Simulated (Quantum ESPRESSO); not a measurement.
# Energy-loss spectra of CsI at finite momentum, part 2 of 2

What would EELS show for CsI at finite q?

Quantum ESPRESSO 7.5; DFT, PBE, plane waves with norm-conserving potentials (PseudoDojo), scalar-relativistic, Liouville-Lanczos linear response at finite momentum transfer.

So far. Step 2 (Ground state): There is a gap, 3.93 eV on this mesh (points off the mesh can give less).

## 4. Loss function, TDDFT (continued)

|q| = 0.30 Å⁻¹. The momentum lies along (1.00, 0.00, 0.00); sum at mesh points, not converged in k. Table of loss function −Im 1/ε(q,E), q = 0.30 Å⁻¹ by energy loss; read off at these points:

energy loss (eV), loss function −Im 1/ε(q,E), q = 0.30 Å⁻¹ and a bar:
```
      0.0       0.00 
      2.0       0.00 
      4.0       0.01 
      6.0       0.11 ###
      8.0       0.30 ########
     10.0       0.45 ###########
     12.0       0.56 ##############
     14.0       0.66 ################
     16.0       0.78 ###################
     18.0       1.00 #########################
     20.0       1.20 ##############################
     20.4       1.21 ##############################
     22.0       1.09 ###########################
     24.0       0.83 #####################
     26.0       0.63 ################
     28.0       0.49 ############
     30.0       0.37 #########
     32.0       0.26 ######
     34.0       0.17 ####
     36.0       0.11 ###
     38.0       0.08 ##
     40.0       0.07 ##
```

The loss function −Im 1/ε(q,E), q = 0.30 Å⁻¹ has its highest peak at 20.4 eV.

## 5. Loss function, RPA

At finite momentum transfer the loss function −Im 1/ε shows plasmons and single-particle transitions.

The input, eels.in:

```
&lr_input
  prefix = 'x'
  outdir = './tmp'
  restart = .false.
/
&lr_control
  calculator = 'lanczos'
  itermax = 300
  q1 = 0.21804
  q2 = 0.0
  q3 = 0.0
  approximation = 'RPA_with_CLFE'
  pseudo_hermitian = .true.
/
```

The input, spectrum.in:

```
&lr_input
  prefix = 'x'
  outdir = './tmp'
  eels = .true.
  itermax0 = 300
  itermax = 20000
  extrapolation = 'osc'
  epsil = 0.02205
  units = 1
  start = 0.0
  end = 40
  increment = 0.08
/
```

Command:

```
> mpirun -n 4 turbo_eels.x -nk 4 -in eels.in
> turbo_spectrum.x -in spectrum.in
```

Output:

```text
[banner, memory and clock lines left out]

     IMPORTANT: XC functional enforced from input :
     Exchange-correlation= PBE
                           (   1   4   3   4   0   0   0)
     Any further DFT definition will be discarded

     G-vector sticks info

     I. Timrov, N. Vast, R. Gebauer, and S. Baroni,
     Electron energy loss and inelastic x-ray scattering cross sections
     from time-dependent density-functional perturbation theory
     Phys. Rev. B 88, 064301 (2013); ibid. 91, 139901 (2015).

     I. Timrov, N. Vast, R. Gebauer, and S. Baroni,
[...]
Lanczos iteration:    299
     alpha(00000299)=  0.000000
     beta (00000299)= 35.339467
     gamma(00000299)= 35.339467
     z1=       1  0.000000000000000E+00  0.000000000000000E+00

     Lanczos iteration:    300
     alpha(00000300)=  0.000000
     beta (00000300)= 35.810881
     gamma(00000300)= 35.810881
     z1=       1 -0.590318829438084E-02  0.220877386300093E-15
     End of Lanczos iterations

     Finished linear response calculation...

                                        0.00s GPU  (     150 calls)
                                        0.00s GPU  (    1200 calls)

     US routines

     EELS routines
                                        0.00s GPU  (     150 calls)
```

It took 79 s on 4 MPI ranks of Arm Neoverse V2, shared host; peak memory 0.16 GiB; 5.2 min of CPU time.

Read-outs, printed or worked out from the files:

- f-sum rule violated by: 0.72 %
- centre of weight of the strongest loss peak in the window: 20.13 eV

|q| = 0.30 Å⁻¹. The momentum lies along (1.00, 0.00, 0.00); sum at mesh points, not converged in k. Table of loss function −Im 1/ε(q,E), q = 0.30 Å⁻¹ by energy loss; read off at these points:

| energy loss (eV) | loss function −Im 1/ε(q,E), q = 0.30 Å⁻¹ |
| --- | --- |
| 0.0 | 0 |
| 1.0 | 0.00204 |
| 2.0 | 0.00436 |
| 3.0 | 0.00740 |
| 4.0 | 0.0122 |
| 5.0 | 0.0237 |
| 6.0 | 0.0983 |
| 7.0 | 0.204 |
| 8.0 | 0.286 |
| 9.0 | 0.362 |
| 10.0 | 0.434 |
| 11.0 | 0.500 |
| 12.0 | 0.559 |
| 13.0 | 0.609 |
| 14.0 | 0.652 |
| 15.0 | 0.692 |
| 16.0 | 0.736 |
| 17.0 | 0.791 |
| 18.0 | 0.857 |
| 19.0 | 0.928 |
| 20.0 | 0.985 |
| 20.9 | 1.00 |
| 21.0 | 1.00 |
| 22.0 | 0.970 |
| 23.0 | 0.898 |
| 24.0 | 0.810 |
| 25.0 | 0.725 |
| 26.0 | 0.649 |
| 27.0 | 0.584 |
| 28.0 | 0.527 |
| 29.0 | 0.474 |
| 30.0 | 0.423 |
| 31.0 | 0.371 |
| 32.0 | 0.317 |
| 33.0 | 0.265 |
| 34.0 | 0.216 |
| 35.0 | 0.175 |
| 36.0 | 0.142 |
| 37.0 | 0.118 |
| 38.0 | 0.100 |
| 39.0 | 0.0882 |
| 40.0 | 0.0797 |

The centre of weight of the strongest loss peak stays at 20.1 eV, at about the same cost.

## 6. What came out

* centre of weight of the strongest loss peak in the window (loss function, TDDFT, q = 0.30 per Å): 20.1 eV
* centre of weight of the strongest loss peak in the window (loss function, RPA, q = 0.30 per Å): 20.1 eV

In words: The centre of weight of the loss peak changes by under 1 % in “loss function, RPA”. At q = 0.30 Å⁻¹ the loss function has distinct maxima near 20.4 eV. Heights and fine structure depend on the k-mesh and the broadening typed, and on the length of the Lanczos chain. Spin-orbit coupling is left out although heavy atoms are present. The window ends at 40 eV, and stronger loss can lie above it. Excitons are missing, and the PBE gap shifts the onset of loss.

[Machine, clock, banner and «Message from routine» lines are left out of the logs.]

[Logs are printed without paths, hosts, clocks, repeated set-up lines and the standing remarks that a program may print on its own settings, such as how far it seeks lower states.]

[Hosts, paths, dates, database ids (printed as entryN), source tags and the programs' standing remarks are cut or masked in the printed files.]
